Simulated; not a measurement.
## Formation energy and levels of the substitutional impurity Sb_S in FeAsS (P2_1/c)

Charge states of Sb_S in FeAsS (P2_1/c), set against the band edges. Model: a cell of 24 host atoms with 1 S taken out and 1 Sb put in.

Method: place-levels on LDA runs: charge-transition levels and formation energies with image-charge correction and potential alignment at the atomic sites; PAW set soft_1.

## Step 1: The starting structure

The cell holds 24 atoms: 8 Fe, 8 As, 7 S and 1 Sb. Its edges and angles: a = 7.907 Å, b = 6.275 Å, c = 7.890 Å, α = 66.7°, β = 72.5°, γ = 66.5°. It derives from FeAsS (space group P2_1/c). Nearest the centre at fractional (0.519, 0.804, 0.347): Sb24 at 0.00 Å, Fe6 at 2.14 Å, Fe8 at 2.15 Å, Fe1 at 2.16 Å, As11 at 2.37 Å, As9 at 2.98 Å, As14 at 3.01 Å, S20 at 3.10 Å.

Known beforehand: the electronic dielectric constant, principal values (21.95, 22.17, 24.24), and the static one, principal values (32.80, 34.47, 35.91), computed on the host (DFPT, PBEsol, on the LDA cell), and a cell off the functional's own equilibrium shifts the ionic part.

The cell's shortest repeat is 6.3 Å.

## Step 2: Charge states

Levels follow from differences of total energies between charge states, each relaxed by itself.

Each atom starts 0.03 Å or so off its site in a random direction. Forces are taken at one point at (¼, ¼, ¼). The cell holds 1 electron more than the neutral one, with a uniform background that keeps it neutral on the whole.

The sampling was tested on the host first: at the k-points planned (1x1x1 shifted 0.25 0.25 0.25) its energy lies -0.025 eV an atom from the dense-mesh value, a large miss, so this sampling is coarse for the host.

One state's input; the others differ in charge, spin, start and seed, and in occupations where the table says so.

qm1.relax/input.yaml

```yaml
crystal:
  lattice:
    - [-2.10569692, 5.54420288, 5.22958476]
    - [3.50863805, 0.0, 5.20205048]
    - [5.61433497, 5.54420288, -0.02753428]
  atoms:
    - { symbol: Fe, position: [0.2501495, 0.95264154, 0.2591486] }
    - { symbol: Fe, position: [0.7501495, 0.45264154, 0.7591486] }
    - { symbol: Fe, position: [0.2498505, 0.54735846, 0.2408514] }
    - { symbol: Fe, position: [0.7498505, 0.04735846, 0.7408514] }
    - { symbol: Fe, position: [0.2591486, 0.03806037, 0.7501495] }
    - { symbol: Fe, position: [0.7591486, 0.53806037, 0.2501495] }
    - { symbol: Fe, position: [0.2408514, 0.46193963, 0.7498505] }
    - { symbol: Fe, position: [0.7408514, 0.96193963, 0.2498505] }
    - { symbol: As, position: [0.17922866, 0.19283249, 0.45363353] }
    - { symbol: As, position: [0.67922866, 0.69283249, 0.95363353] }
    - { symbol: As, position: [0.45363353, 0.67430532, 0.67922866] }
    - { symbol: As, position: [0.95363353, 0.17430532, 0.17922866] }
    - { symbol: As, position: [0.04636647, 0.82569468, 0.82077134] }
    - { symbol: As, position: [0.54636647, 0.32569468, 0.32077134] }
    - { symbol: As, position: [0.32077134, 0.30716751, 0.04636647] }
    - { symbol: As, position: [0.82077134, 0.80716751, 0.54636647] }
    - { symbol: S, position: [0.4812877, 0.19573377, 0.65262121] }
    - { symbol: S, position: [0.9812877, 0.69573377, 0.15262121] }
    - { symbol: S, position: [0.15262121, 0.67035732, 0.4812877] }
    - { symbol: S, position: [0.65262121, 0.17035732, 0.9812877] }
    - { symbol: S, position: [0.34737879, 0.82964268, 0.0187123] }
    - { symbol: S, position: [0.84737879, 0.32964268, 0.5187123] }
    - { symbol: S, position: [0.0187123, 0.30426623, 0.84737879] }
    - { symbol: S, position: [0.5187123, 0.80426623, 0.34737879] }
  supercell: [1, 1, 1]
  defects: [{ substitution: { at: 23, symbol: Sb } }]
total_charge: -1
basis:
  ecutwfc: 420
  xc_grid: 2
hamiltonian:
  xc: lda
  pseudopotentials: { kind: paw, paw: { folder: soft_1 }, xc_functional: pbe }
kpoints:
  mp_grid: { grid: [1, 1, 1], shift: [0.25, 0.25, 0.25] }
scf:
  occupations: { method: fixed }
  max_iter: 60
output:
  forces: true
  charged_corrections:
    epsilon: [[21.97, 0.0, -0.06], [0.0, 24.24, 0.0], [-0.06, 0.0, 22.15]]
    static_epsilon: [[32.93, 0.0, -0.44], [0.0, 35.91, 0.0], [-0.44, 0.0, 34.34]]
relax:
  f_tol: 0.02
  max_steps: 80
  random_displacement: { amplitude: 0.03, seed: 2248 }
checkpoint:
  write: "../qm1.relax.run"
  compress: false
  write_wavefunctions: true
  write_every: 100000
```

Launch:

```bash
$ dft run input.yaml --threads 4 --pin off --max-ram 15073MiB --backend cpu --events-out ev --progress --plain --runs-dir out
```

Defect states can disperse in a cell of this size, so the energy is taken again at a 2×2×2 shifted mesh, on the relaxed structure.

The run of this state that the levels use, under LDA:

qm1.point/input.yaml

```yaml
crystal:
  checkpoint: "../qm1.relax.run"
  host: checkpoint
total_charge: -1
basis:
  ecutwfc: 420
  xc_grid: 2
hamiltonian:
  xc: lda
  pseudopotentials: { kind: paw, paw: { folder: soft_1 }, xc_functional: pbe }
kpoints:
  mp_grid: { grid: [2, 2, 2], shift: [0.5, 0.5, 0.5] }
scf:
  occupations: { method: fermi_dirac, width: 0.01 }
  max_iter: 60
output:
  forces: true
  eigenvalues: true
  charged_corrections:
    epsilon: [[21.97, 0.0, -0.06], [0.0, 24.24, 0.0], [-0.06, 0.0, 22.15]]
    static_epsilon: [[32.93, 0.0, -0.44], [0.0, 35.91, 0.0], [-0.44, 0.0, 34.34]]
    defect_position: [0.518712, 0.804266, 0.347379]
  eigenstates: { localisation: true }
  populations: true
  band_densities: [{ bands: [v1, v1] }, { bands: [c1, c1] }]
  write_density: true
  write_potential: true
  volumetric_format: npy
checkpoint:
  write: "../qm1.point.run"
  compress: false
  write_wavefunctions: false
  write_every: 100000
```

Relaxations under LDA at one point at (¼, ¼, ¼); times on 4 threads of Arm Neoverse N1, shared host:

| charge | moment (μB) | occupations | outcome | steps | largest displacement against the far atoms (Å) | time |
| --- | --- | --- | --- | --- | --- | --- |
| −1 | 0 | fixed | converged | 6 | 0.22 | 39 s |
| 0 | 1 | fixed | converged | 6 | 0.23 | 1.8 min |
| +1 | 0 | fixed | converged | 7 | 0.26 | 53 s |
| −1 | 2 | fixed | converged | 14 | 0.28 | 3.8 min |
| +1 | 2 | fixed | converged | 10 | 0.23 | 3 min |

Single points under LDA at a 2×2×2 shifted mesh; times on 4 threads of Arm Neoverse N1, shared host:

| charge | moment (μB) | occupations | outcome | time |
| --- | --- | --- | --- | --- |
| −1 | 0 | fermi-dirac | converged | 36 s |
| 0 | 1 | fermi-dirac | converged | 1.7 min |
| +1 | 0 | fermi-dirac | converged | 33 s |
| −1 | 2 | fermi-dirac | converged | 90 s |
| +1 | 2 | fermi-dirac | converged | 100 s |

Distances (Å) from Sb24 to the nearest atoms after relaxation with LDA:

| charge | moment (μB) | 1. | 2. | 3. | 4. | 5. | 6. |
| --- | --- | --- | --- | --- | --- | --- | --- |
| −1 | 0 | Fe 2.31 | Fe 2.32 | Fe 2.38 | As 2.46 | As 2.90 | As 3.05 |
| −1 | 2 | Fe 2.31 | Fe 2.35 | Fe 2.42 | As 2.47 | As 2.95 | As 3.04 |
| 0 | 1 | Fe 2.33 | Fe 2.33 | Fe 2.39 | As 2.46 | As 2.88 | As 3.09 |
| +1 | 0 | Fe 2.33 | Fe 2.35 | Fe 2.42 | As 2.47 | As 2.85 | As 3.13 |
| +1 | 2 | Fe 2.33 | Fe 2.34 | Fe 2.43 | As 2.47 | As 2.89 | As 3.07 |

## Step 3: Placing the levels, LDA, a 2×2×2 shifted mesh

A charged cell interacts with its images and the background, and its potential has another zero than the host's. place-levels removes the first by a point-charge model, screened by the static dielectric constant since the ions have relaxed around the charge, and the second by comparing potentials at atoms far from the defect.

The host is a run of the defect-free crystal in the same cutoffs, grids and k-points, so that basis and sampling errors cancel in part in the differences. Its band edges come from a run of the primitive cell that searches the zone for them. Chemical potentials are energies per atom of S (S12 rings, Pnnm, not the stable S8 form) and Sb (A7 rhombohedral), run with the same functional and cutoff.

levels.point.yaml

```yaml
host:
  run: host.point.run
  levels_from: { run: edges.point.run }
states: [qm1.point.run, q0_M1.point.run, qp1.point.run, qm1_M2.point.run, qp1_M2.point.run]
geometry_from:
  qm1.point.run: qm1.relax.run
  q0_M1.point.run: q0_M1.relax.run
  qp1.point.run: qp1.relax.run
  qm1_M2.point.run: qm1_M2.relax.run
  qp1_M2.point.run: qp1_M2.relax.run
  host.point.run: host.relax.run
chemical_potentials:
  S:
    energy: -869.479423
    dataset: "<sha256 of the dataset>"
  Sb:
    energy: -6335.885018
    dataset: <sha256 of the dataset>
epsilon:
  - [21.97, 0.0, -0.06]
  - [0.0, 24.24, 0.0]
  - [-0.06, 0.0, 22.15]
static_epsilon:
  - [32.93, 0.0, -0.44]
  - [0.0, 35.91, 0.0]
  - [-0.44, 0.0, 34.34]
vertical:
  - { from: qm1.point.run, to: qm1.point_neutral.run }
  - { from: qp1.point.run, to: qp1.point_neutral.run }
  - { from: qm1_M2.point.run, to: qm1_M2.point_neutral.run }
  - { from: qp1_M2.point.run, to: qp1_M2.point_neutral.run }
```

Launch:

```bash
$ dft place-levels levels.point.yaml -- --threads 4 --pin off --max-ram 15073MiB
```

Numbers of over 12 decimals in the logs are rounded to 6 here.

Log:

```text
[... repeated set-up lines and file paths are left out, and long positions are rounded to six places ...]
(+1/0) 0.038 eV beneath the valence edge, in the valence band
(0/-1) 0.119 eV above the valence edge, 0.666 eV under the conduction edge
formation energy of charge +1: +2.885 eV with the Fermi level at the valence edge
formation energy of charge 0: +2.848 eV with the Fermi level at the valence edge
formation energy of charge -1: +2.967 eV with the Fermi level at the valence edge
vertical -1 to 0: no energy, since no alignment is typed
  the change from vertical[0].from (qm1.point.run) to vertical[0].to (qm1.point_neutral.run): by its potential at epsilon [[21.97, 0, -0.06], [0, 24.24, 0], [-0.06, 0, 22.15]] it stands at 0.632 0.770 0.265, with an rms radius of about 4.4 Å (3.2 2.2 2.2 Å [...]
vertical +1 to 0: no energy, since no alignment is typed
  the change from vertical[1].from (qp1.point.run) to vertical[1].to (qp1.point_neutral.run): by its potential at epsilon [[21.97, 0, -0.06], [0, 24.24, 0], [-0.06, 0, 22.15]] it stands at 0.653 0.747 0.302, with an rms radius of about 4.4 Å (2.8 2.2 2.6 Å [...]
vertical -1 to 0: no energy, since no alignment is typed
  the change from vertical[2].from (qm1_M2.point.run) to vertical[2].to (qm1_M2.point_neutral.run): by its potential at epsilon [[21.97, 0, -0.06], [0, 24.24, 0], [-0.06, 0, 22.15]] it stands at 0.756 0.190 0.255, with an rms radius of about 4.0 Å (2.1 2.4 [...]
vertical +1 to 0: no energy, since no alignment is typed
  the change from vertical[3].from (qp1_M2.point.run) to vertical[3].to (qp1_M2.point_neutral.run): by its potential at epsilon [[21.97, 0, -0.06], [0, 24.24, 0], [-0.06, 0, 22.15]] it stands at 0.479 0.745 0.324, with an rms radius of about 4.4 Å (3.1 2.0 [...]
  edges by lda of host.levels_from (edges.point.run), its mesh sampled to repeats of 27.72 Å (the valence edge +0.022 eV and the conduction edge -0.109 eV from those of the host's own run), gap 0.785 eV; the host is sampled to repeats of 15.78 Å
  the defect's cells are sampled to repeats of 15.78 Å, like sampling
  charge +1: -85999.0290 eV with its correction of +0.631 eV, at epsilon [[32.93, 0, -0.44], [0, 35.91, 0], [-0.44, 0, 34.34]], aligned at sites: +0.5443 eV, mean over 16 atomic sites at or beyond 3.14 Å from the host's site at [0.5161, 0.8119, 0.3498] by the [...]
  charge 0: +0.000 eV for its dipole among its images, +0.000 omitted
  states[1] (q0_M1.point.run): levels filled in part (TS 0.005 eV): its energy is of no whole electron's
  charge -1: -85970.7092 eV with its correction of -0.587 eV, at epsilon [[32.93, 0, -0.44], [0, 35.91, 0], [-0.44, 0, 34.34]], aligned at sites: +0.6734 eV, mean over 16 atomic sites at or beyond 3.14 Å from the host's site at [0.5161, 0.8119, 0.3498] by the [...]
  charge +1: states[2] (qp1.point.run) stands 0.022 eV higher, with a moment of 0.00 μB against 2.00
  states[2] (qp1.point.run): levels filled in part (TS 0.009 eV): its energy is of no whole electron's
  charge -1: states[3] (qm1_M2.point.run) stands 0.592 eV higher, with a moment of 2.00 μB against 0.00
  of states[4] (qp1_M2.point.run): it parts from the run at its places by a charge that spreads by about 3.1 Å along one vector (1.2 Å or more is wide), by its potential at epsilon [[21.97, 0, -0.06], [0, 24.24, 0], [-0.06, 0, 22.15]], taken for that of held [...]
  of states[1] (q0_M1.point.run): its alignment with the host at atomic sites is doubtful: the mean over the far sites moves by -0.0729 eV from their farther parts to their nearer, more than 0.05 eV. [...]
  of states[0] (qm1.point.run): how wide its charge is, is not read beside other atoms or cores, and a band state would take no correction. [...]
  of states[2] (qp1.point.run): it parts from the run at its places by a charge that spreads by about 2.2 Å along one vector (0.9 Å or more is wide), by its potential at epsilon [[21.97, 0, -0.06], [0, 24.24, 0], [-0.06, 0, 22.15]], taken for that of held [...]
  of states[3] (qm1_M2.point.run): it parts from the run at its places by a charge that spreads by about 2.4 Å along one vector (0.9 Å or more is wide), by its potential at epsilon [[21.97, 0, -0.06], [0, 24.24, 0], [-0.06, 0, 22.15]], taken for that of held [...]
  of vertical[0].from (qm1.point.run): its displacements don't fall off away from the defect: farther atoms stand 0.029 Å off the host's places. [...]
  vertical[0].to (qm1.point_neutral.run): levels filled in part (TS 0.004 eV): its energy is of no whole electron's
  of vertical[0].to (qm1.point_neutral.run): its displacements don't fall off away from the defect: farther atoms stand 0.029 Å off the host's places. [...]
  vertical[1].from (qp1.point.run): levels filled in part (TS 0.009 eV): its energy is of no whole electron's
  of vertical[1].from (qp1.point.run): its displacements don't fall off away from the defect: farther atoms stand 0.048 Å off the host's places. [...]
  vertical[1].to (qp1.point_neutral.run): levels filled in part (TS 0.001 eV): its energy is of no whole electron's
  of vertical[1].to (qp1.point_neutral.run): its displacements don't fall off away from the defect: farther atoms stand 0.048 Å off the host's places. [...]
  of vertical[2].from (qm1_M2.point.run): 2 of its atoms bear a moment where their sites in the host bear none, a quarter or more of an element's: the host was run without spin, so run it with spin; [...]
  of vertical[2].to (qm1_M2.point_neutral.run): 2 of its atoms bear a moment where their sites in the host bear none, a quarter or more of an element's: the host was run without spin, so run it with spin; [...]
  of vertical[3].from (qp1_M2.point.run): 3 of its atoms bear a moment where their sites in the host bear none, a quarter or more of an element's: the host was run without spin, so run it with spin; [...]
  of vertical[3].to (qp1_M2.point_neutral.run): 2 of its atoms bear a moment where their sites in the host bear none, a quarter or more of an element's: the host was run without spin, so run it with spin; [...]
```

The job ended after 0.66 s (4 threads of Arm Neoverse N1, shared host).

Under LDA the gap is 0.79 eV, (+1/0) -0.04 (outside the gap), (0/−1) 0.12 eV.

Levels between the charges placed, in eV above the valence top:

|  | gap (eV) | (+1/0) | (0/−1) |
| --- | --- | --- | --- |
| LDA | 0.79 | -0.04 | 0.12 |

Corrections by state:

| charge | moment (μB) | image terms and alignment (eV) | band filling (eV) | ε used | over the lowest of its charge, as the program ranks them, band filling apart (eV) |
| --- | --- | --- | --- | --- | --- |
| +1 | 2.0 | 0.631 | - | principal values (32.80, 34.47, 35.91) | 0.000 |
| 0 | 1.0 | 0.000 | - | - | 0.000 |
| −1 | 0.0 | -0.587 | - | principal values (32.80, 34.47, 35.91) | 0.000 |
| +1 | 0.0 | 0.635 | - | principal values (32.80, 34.47, 35.91) | 0.022 |
| −1 | 2.0 | -0.620 | - | principal values (32.80, 34.47, 35.91) | 0.592 |

The charged structures listed were also run neutral, and place-levels reads from each pair, by the potential or the spins, how wide the charge is by which they differ; that can be the carrier of either run.

| charge | rms radius (Å) | spread where it is widest against the cell (Å) | wide from (Å) | reading |
| --- | --- | --- | --- | --- |
| +1 | 4.4 | 3.06 | 1.24 | wide |
| −1 | 4.4 | 3.16 | 1.24 | wide |

The neutral runs of these pairs need not share the spin of the lowest neutral state, and very wide values only mean spread over the cell.

From the program's caveats on the states, each cut to its opening words:

- charge +1 (2 μB): it parts from the run at its places by a charge that spreads by about 3.1 Å along one vector (1.2 Å or more is wide), by its potential at epsilon [[21.97, 0, [...]
- charge +1 (2 μB): the host's ions (past the first shell or, of a walk that freed a part, those that it held) aren't shown at rest: they stand up to 0.161 Å off their sites, 1.45 [...]
- charge +1 (2 μB): 3 of its atoms bear a moment where their sites in the host bear none, a quarter or more of an element's: the host was run without spin, so run it with spin
- charge +1 (2 μB): its displacements don't fall off away from the defect: farther atoms stand 0.064 Å off the host's places
- charge +1 (2 μB), 0 (1 μB), −1 (2 μB): it set out from the moments of a save, which an earlier run chose
- charge +1 (2 μB): its moments are held at its close (magnetization.spin_locking), by a field of 0.058 eV a Bohr magneton, and its energy and levels are of the state that this [...]
- charge 0 (1 μB): its alignment with the host at atomic sites is doubtful: the mean over the far sites moves by -0.0729 eV from their farther parts to their nearer, more than [...]
- charge 0 (1 μB): its displacements don't fall off away from the defect: farther atoms stand 0.038 Å off the host's places
- charge 0 (1 μB): its moments are held at its close (magnetization.spin_locking), by a field of 0.056 eV a Bohr magneton, and its energy and levels are of the state that this [...]
- charge −1: how wide its charge is, is not read beside other atoms or cores, and a band state would take no correction
- charge −1: its alignment with the host at atomic sites is doubtful: the mean over the far sites moves by -0.1066 eV from their farther parts to their nearer, more than [...]
- charge −1: its displacements don't fall off away from the defect: farther atoms stand 0.029 Å off the host's places
- charge +1: it parts from the run at its places by a charge that spreads by about 2.2 Å along one vector (0.9 Å or more is wide), by its potential at epsilon [[21.97, 0, [...]
- charge +1: the host's ions (past the first shell or, of a walk that freed a part, those that it held) aren't shown at rest: they stand up to 0.102 Å off their sites, 1.12 [...]

Chemical potentials of the elements' reference phases, run alike. Formation energy by charge state (elemental references; gap 0.79 eV):

| charge | at valence top (eV) | at conduction bottom (eV) | correction included (eV) |
| --- | --- | --- | --- |
| +1 | 2.89 | 3.67 | 0.63 |
| 0 | 2.85 | 2.85 | 0.00 |
| −1 | 2.97 | 2.18 | -0.59 |

```json
{"Fermi level (eV)": "0.00", "lowest formation energy (eV)": "2.85"}
{"Fermi level (eV)": "0.07", "lowest formation energy (eV)": "2.85"}
{"Fermi level (eV)": "0.14", "lowest formation energy (eV)": "2.82"}
{"Fermi level (eV)": "0.21", "lowest formation energy (eV)": "2.75"}
{"Fermi level (eV)": "0.29", "lowest formation energy (eV)": "2.68"}
{"Fermi level (eV)": "0.36", "lowest formation energy (eV)": "2.61"}
{"Fermi level (eV)": "0.43", "lowest formation energy (eV)": "2.54"}
{"Fermi level (eV)": "0.50", "lowest formation energy (eV)": "2.47"}
{"Fermi level (eV)": "0.57", "lowest formation energy (eV)": "2.40"}
{"Fermi level (eV)": "0.64", "lowest formation energy (eV)": "2.32"}
{"Fermi level (eV)": "0.71", "lowest formation energy (eV)": "2.25"}
{"Fermi level (eV)": "0.79", "lowest formation energy (eV)": "2.18"}
```

## Step 4: Effect of the sampling

The relaxations' own energies give the levels at their sampling, for comparison.

levels.relax_mesh.yaml

```yaml
host:
  run: host.relax.run
  levels_from: { run: edges.relax.run }
states: [qm1.relax.run, q0_M1.relax.run, qp1.relax.run, qm1_M2.relax.run, qp1_M2.relax.run]
chemical_potentials:
  S:
    energy: -869.479423
    dataset: "<sha256 of the dataset>"
  Sb:
    energy: -6335.885018
    dataset: <sha256 of the dataset>
```

Launch:

```bash
$ dft place-levels levels.relax_mesh.yaml -- --threads 4 --pin off --max-ram 15073MiB
```

Log:

```text
(+1/0) 0.047 eV beneath the valence edge, in the valence band
(0/-1) 0.070 eV above the valence edge, 0.715 eV under the conduction edge
formation energy of charge +1: +2.912 eV with the Fermi level at the valence edge
formation energy of charge 0: +2.866 eV with the Fermi level at the valence edge
formation energy of charge -1: +2.936 eV with the Fermi level at the valence edge
  edges by lda of host.levels_from (edges.relax.run), its mesh sampled to repeats of 27.72 Å (the valence edge +0.230 eV and the conduction edge -0.026 eV from those of the host's own run), gap 0.785 eV; the host is sampled to repeats of 7.89 Å
[... the lines on each state left out ...]
```

Run time: 0.24 s. Hardware: 4 threads.

Levels between neighbouring charges, in eV above the valence top:

|  | gap (eV) | (+1/0) | (0/−1) |
| --- | --- | --- | --- |
| one point at (¼, ¼, ¼) | 0.79 | -0.05 | 0.07 |
| a 2×2×2 shifted mesh | 0.79 | -0.04 | 0.12 |

Going from one point at (¼, ¼, ¼) to a 2×2×2 shifted mesh moves the levels that carry no band-filling term by up to 0.05 eV and formation energies against the elements by up to 0.03 eV.

[end of part 1 of 2]

[Logs are printed without paths, hosts, clocks, repeated set-up lines and the standing remarks that a program may print on its own settings, such as how far it seeks lower states.]

[Hosts, paths, dates, database ids (printed as entryN), source tags and the programs' standing remarks are cut or masked in the printed files.]

[Where a table of states has a column of steps, it counts the stored structures, which are thinned; the runs took as many ionic steps or more.]

[A defect's name tells the site on which it was built; relaxed atoms can leave that site.]

[For some hosts the program warned that the k-mesh of the response run may be too coarse for force constants and the static dielectric constant; such warnings are not shown here.]
